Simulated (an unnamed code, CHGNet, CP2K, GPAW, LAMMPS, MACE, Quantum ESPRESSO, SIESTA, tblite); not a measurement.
**Running glassy 85GeO2-7MgO-7K2O (mol %) (79 atoms) with tblite**

How near does tblite come to plane waves for glassy 85GeO2-7MgO-7K2O (mol %) (79 atoms)?

Main program and level: tblite 0.8.0; the method is named at each step.

## Step 1: Set-up

The cell holds 79 atoms: 23 Ge, 2 Mg, 4 K and 50 O. Its edges and angles: a = 10.745 Å, b = 10.745 Å, c = 10.745 Å, α = 90.0°, β = 90.0°, γ = 90.0°. 79 atoms (23 Ge, 2 Mg, 4 K, 50 O) placed at random at 3.57 g/cm³, melted at 4000 K for 10 ps at fixed volume with the Morse and Coulomb pair potential with partial charges (Pedone, Malavasi, Menziani, Cormack and Segre, J. Phys. Chem. B 110, 11780 (2006)). Quenched from 4000 K to 300 K at 20 K/ps and fixed volume, held 10 ps at zero pressure.

The yardstick, on the same geometry:

```
method                                           : Kohn-Sham DFT, PBE, PAW, plane waves (unnamed code); cutoff 420 eV, Γ point, fermi-dirac smearing of 0.05 eV; PAW set soft_2
r.m.s. force component                           : 1.188 eV/Å
longest force                                    : 4.897 eV/Å
pressure                                         : 4.985 GPa
gap (highest filled to lowest empty level) : 1.038 eV
SCF cycles                                       : 10
time                                             : 21 s on 4 threads of Arm Neoverse V1, shared host
CPU time                                         : 82 s
```

## Step 2: GFN1-xTB

Method: GFN1-xTB tight binding, diagonalisation.

run.py

```python
import numpy as np
from ase.io import read
from tblite.ase import TBLite

atoms = read("structure.xyz")
atoms.calc = TBLite(method="GFN1-xTB", electronic_temperature=580, accuracy=1.0, max_iterations=250, mixer_damping=0.4, verbosity=1)
energy = atoms.get_potential_energy()
forces = atoms.get_forces()
print(f"energy {energy:.6f} eV")
print("forces (eV/A)")
for i, (a, f) in enumerate(zip(atoms, forces)):
    print(f"{i:4d} {a.symbol:2s} {f[0]:10.5f} {f[1]:10.5f} {f[2]:10.5f}")
stress = -atoms.get_stress(voigt=False) * 160.21766
print("stress (GPa, compression positive)")
for row in stress:
    print(" ".join(f"{x:10.4f}" for x in row))
print("charges (e)")
print(np.array2string(atoms.get_charges(), precision=4, suppress_small=True, max_line_width=110, threshold=100000))
```

structure.xyz

```xyz
79
Lattice="10.74457 0.00000 0.00000 0.00000 10.74457 0.00000 0.00000 0.00000 10.74457" Properties=species:S:1:pos:R:3 pbc="T T T"
Ge 8.99675 6.76865 1.54990
Ge 1.76963 3.26345 10.42213
Ge 9.82924 10.28954 4.39539
Ge 2.09487 9.92766 2.66025
Ge 8.92498 3.77951 2.21951
Ge 1.32212 6.83376 3.23089
Ge 2.91328 10.15770 7.45028
Ge 5.50745 2.73600 5.79068
Ge 2.33308 2.47587 5.94390
Ge 5.20252 0.13882 3.44396
Ge 5.17953 7.15803 10.28986
Ge 8.01899 4.93380 5.24561
Ge 6.83892 4.69753 9.19563
Ge 7.45920 1.71698 8.46855
Ge 1.35371 7.17544 6.62209
Ge 1.66186 3.56623 2.83345
Ge 7.87663 0.57365 1.74567
Ge 5.93165 7.73835 2.75781
Ge 6.15922 9.46339 7.94819
Ge 8.78712 7.95335 6.74297
Ge 10.01276 2.34017 6.59835
Ge 9.12816 9.31382 9.98944
Ge 1.33104 0.08349 10.23603
Mg 10.26934 5.35961 8.79959
Mg 3.60835 5.06993 8.34993
K 5.28579 6.56762 6.11280
K 4.85246 1.42387 10.15083
K 1.49736 7.51024 10.53086
K 5.17276 4.23669 2.00085
O 6.38066 2.12334 7.14858
O 9.56836 9.04188 5.56569
O 9.06509 1.80143 7.98601
O 3.16095 3.51380 9.47811
O 0.65381 10.01329 3.69259
O 3.92069 3.11700 6.11688
O 8.81656 5.11119 1.14430
O 5.26742 7.90725 1.11239
O 3.70451 6.63252 9.69998
O 6.81711 0.12679 8.73405
O 8.27224 6.48198 5.88330
O 6.96893 2.94186 9.59103
O 2.34275 5.93014 7.08561
O 5.57525 5.01428 8.13471
O 8.27955 2.27323 1.78940
O 0.71946 4.68055 10.06433
O 5.51723 1.49102 4.53775
O 2.08241 8.70761 7.06574
O 1.17535 7.07616 4.89619
O 3.53292 0.00849 3.11163
O 10.54128 7.09367 7.34262
O 2.34780 3.21413 1.32029
O 9.22131 7.83859 0.21511
O 9.88844 1.00172 5.43546
O 1.04007 1.74589 10.25999
O 2.21080 8.16813 2.58482
O 8.75876 8.77316 8.40193
[... 19 atom lines left out ...]
O 1.84345 5.23185 2.99376
O 5.83860 8.28277 9.14621
O 6.30201 5.75082 10.48058
O 6.48284 4.07542 5.39861
```

Command:

```bash
> OMP_NUM_THREADS=1 python run.py > output.txt
```

Output:

```text
------------------------------------------------------------
  cycle        total energy    energy error   density error
------------------------------------------------------------
      1     -231.1411899893  -2.3161715E+02   1.1220527E+00
      2     -228.8384773323   2.3027127E+00   9.9883138E-01
      3     -248.9787668740  -2.0140290E+01   6.4384911E-01
      4     -261.3817464807  -1.2402980E+01   4.2293829E-01
      5     -263.1147705346  -1.7330241E+00   3.8460719E-01
      6     -275.4613417821  -1.2346571E+01   1.4537084E-01
      7     -277.5468274714  -2.0854857E+00   6.4202739E-02
      8     -277.5611226854  -1.4295214E-02   5.5737227E-02
      9     -277.5565878952   4.5347902E-03   5.1868992E-02
     10     -277.6767951952  -1.2020730E-01   3.0320615E-02
     11     -277.7215279342  -4.4732739E-02   2.1304219E-02
     12     -277.7641401891  -4.2612255E-02   7.2851570E-03
     13     -277.7680559555  -3.9157664E-03   3.9778541E-03
     14     -277.7688811500  -8.2519449E-04   2.3712409E-03
     15     -277.7690803696  -1.9921954E-04   1.8304514E-03
     16     -277.7692987006  -2.1833102E-04   8.4563888E-04
     17     -277.7693430596  -4.4359077E-05   4.6695899E-04
     18     -277.7693544413  -1.1381679E-05   2.1920076E-04
     19     -277.7693568186  -2.3772279E-06   1.5202716E-04
     20     -277.7693580241  -1.2055679E-06   7.5910440E-05
     21     -277.7693580081   1.6046556E-08   6.3852398E-05
     22     -277.7693583951  -3.8700063E-07   1.9097528E-05
------------------------------------------------------------
energy -7558.489237 eV
forces (eV/A)
   0 Ge   -0.79026    0.48055    0.43378
   1 Ge    0.10059    2.64468   -1.17253
   2 Ge    0.18473    0.68880    0.65589
   3 Ge   -0.73835   -1.21539    1.02612
   4 Ge    1.88183    0.06364   -0.05443
   5 Ge   -1.10828    0.20341   -0.04691
   6 Ge    0.10607    0.17014   -0.32009
   7 Ge    1.53148   -0.86946    0.31494
   8 Ge   -0.32139   -0.60671    0.08045
   9 Ge    0.85763    0.04614   -0.18829
  10 Ge    0.06991   -0.96413    0.32644
  11 Ge    0.39344   -2.05461   -0.15295
  12 Ge    0.31432    0.34463   -0.66482
  13 Ge   -1.46120    0.70301   -0.87628
  14 Ge    0.00701   -0.25775   -0.21761
  15 Ge   -2.52739    0.32394   -0.76609
  16 Ge    0.16646   -0.05006    0.45549
  17 Ge   -0.72297   -1.93026   -0.38056
  18 Ge   -0.02984   -0.30044   -0.23428
  19 Ge    0.17222    0.85573    0.16678
  20 Ge   -1.55418   -0.01440   -1.04672
  21 Ge    0.14665   -1.15631    0.62541
  22 Ge   -0.45364    0.60594    0.46519
  23 Mg   -0.54583    0.07378   -0.20895
[...]
71 O     0.48903   -0.87531    0.42726
  72 O     0.98126    0.73966    0.49170
  73 O     0.60407    0.51817    0.00304
  74 O     0.63580   -0.75944   -0.06512
  75 O     1.68931    1.18074   -0.01373
  76 O     0.40222    0.24655    0.14029
  77 O     0.18194    0.10314    1.58336
  78 O    -0.53391    1.45023   -0.84984
stress (GPa, compression positive)
    0.1383     0.0962     0.2654
    0.0962    -0.6367    -0.1367
    0.2654    -0.1367     1.2710
charges (e)
[ 0.9078  0.8741  0.9023  0.9023  0.9031  0.9034  0.8989  0.9089  0.9116  0.8993  0.8806  0.9208  0.8872
  0.9079  0.8841  0.8975  0.9059  0.8805  0.9068  0.9355  0.901   0.9131  0.8978  0.819   0.8669 -0.0722
 -0.0148 -0.0426  0.0144 -0.4535 -0.4016 -0.3998 -0.5735 -0.4205 -0.4092 -0.41   -0.4451 -0.5649 -0.4343
 -0.3856 -0.4397 -0.5688 -0.583  -0.4144 -0.5719 -0.425  -0.4244 -0.4206 -0.4065 -0.4816 -0.4277 -0.4451
 -0.4367 -0.4216 -0.4214 -0.4282 -0.4337 -0.4391 -0.4456 -0.4287 -0.4303 -0.4144 -0.5385 -0.429  -0.4406
 -0.4315 -0.4244 -0.4335 -0.4321 -0.4125 -0.4092 -0.4053 -0.3972 -0.5608 -0.4554 -0.4156 -0.4392 -0.4498
 -0.4201]
```

Banners, paths, timers and routine set-up lines are dropped from the logs unmarked, and long logs keep their key lines alone; longer cuts are marked.

Against the reference:

```
r.m.s. force component                  : 0.7491 eV/Å
r.m.s. difference of force components   : 528.4 meV/Å
longest difference of force vectors     : 2275 meV/Å
force difference over r.m.s. force      : 44.46 %
slope of forces against the reference's : 0.5998
correlation of force components         : 0.9516
pressure                                : 0.2575 GPa
pressure difference                     : -4.727 GPa
```

Length of the force difference by element (eV/Å):

| element | atoms | mean | most |
| --- | --- | --- | --- |
| Ge | 23 | 1.3 | 2.3 |
| K | 4 | 0.50 | 0.59 |
| Mg | 2 | 0.59 | 0.71 |
| O | 50 | 0.59 | 1.6 |

Local excerpt of 14 atoms (numbers count through the whole input) about O43, whose charge lies farthest from its element's mean; x, y, z are measured from there.

| atom | x | y | z | distance (Å) | bonds | Mulliken charge (e) | Fx | Fy | Fz (eV/Å) |
| --- | --- | --- | --- | --- | --- | --- | --- | --- | --- |
| O43 | 0.00 | 0.00 | 0.00 | 0.00 | 3 | -0.58 | -1.03 | -0.32 | -1.44 |
| Ge13 | 1.26 | -0.32 | 1.06 | 1.68 | 4 | 0.89 | 0.31 | 0.34 | -0.66 |
| Mg25 | -1.97 | 0.06 | 0.22 | 1.98 | 4 | 0.87 | 0.10 | 0.09 | 0.51 |
| O78 | 0.73 | 0.74 | 2.35 | 2.56 | 3 | -0.45 | 0.18 | 0.10 | 1.58 |
| K26 | -0.29 | 1.55 | -2.02 | 2.57 | 6 | -0.07 | 0.25 | 0.21 | 0.03 |
| O41 | 1.39 | -2.07 | 1.46 | 2.89 | 3 | -0.44 | -0.29 | -0.88 | 1.68 |
| O74 | 2.86 | -0.02 | 0.50 | 2.90 | 2 | -0.56 | 0.60 | 0.52 | 0.00 |
| O38 | -1.87 | 1.62 | 1.57 | 2.93 | 3 | -0.56 | -0.98 | -0.15 | 0.04 |
| O79 | 0.91 | -0.94 | -2.74 | 3.03 | 3 | -0.42 | -0.53 | 1.45 | -0.85 |
| Ge11 | -0.40 | 2.14 | 2.16 | 3.07 | 4 | 0.88 | 0.07 | -0.96 | 0.33 |
| O33 | -2.41 | -1.50 | 1.34 | 3.14 | 3 | -0.57 | 0.72 | -0.19 | -0.52 |
| O30 | 0.81 | -2.89 | -0.99 | 3.16 | 2 | -0.45 | -0.57 | -0.38 | -0.53 |
| O35 | -1.65 | -1.90 | -2.02 | 3.23 | 2 | -0.41 | -1.24 | 1.78 | 0.82 |
| Ge8 | -0.07 | -2.28 | -2.34 | 3.27 | 4 | 0.91 | 1.53 | -0.87 | 0.31 |

Atoms are counted from 1 here, from 0 in the log.

Forces lie 44 % from the reference's.

## Step 3: What came out

- force difference from the reference: tblite GFN1-xTB, 44 %

Tight binding differs by 44 % (tblite GFN1-xTB); it is another model, with fitted parameters of its own, and the xTB methods hold dispersion. Its pressure misses by -4.7 GPa. Periodic xTB results under one method name differ between programs and library versions. The quench rate of 20 K/ps is many orders above laboratory rates, so the cell is likely richer in defects and strain than a real sample. The network of bonds at the start is that of the classical potential that made the cell, and needn't be the one that DFT or experiment would give. The electronic-structure runs sample only Γ, in a cell whose shortest periodic width is 11 Å.

[Also dropped from logs without a mark: logging warnings of Python, and SIESTA's first energy breakdown and zero terms.]

[Logs are printed without paths, hosts, clocks, repeated set-up lines and the standing remarks that a program may print on its own settings, such as how far it seeks lower states.]

[Hosts, paths, dates, database ids (printed as entryN), source tags and the programs' standing remarks are cut or masked in the printed files.]

[This study's Quantum ESPRESSO runs used version 7.5.]
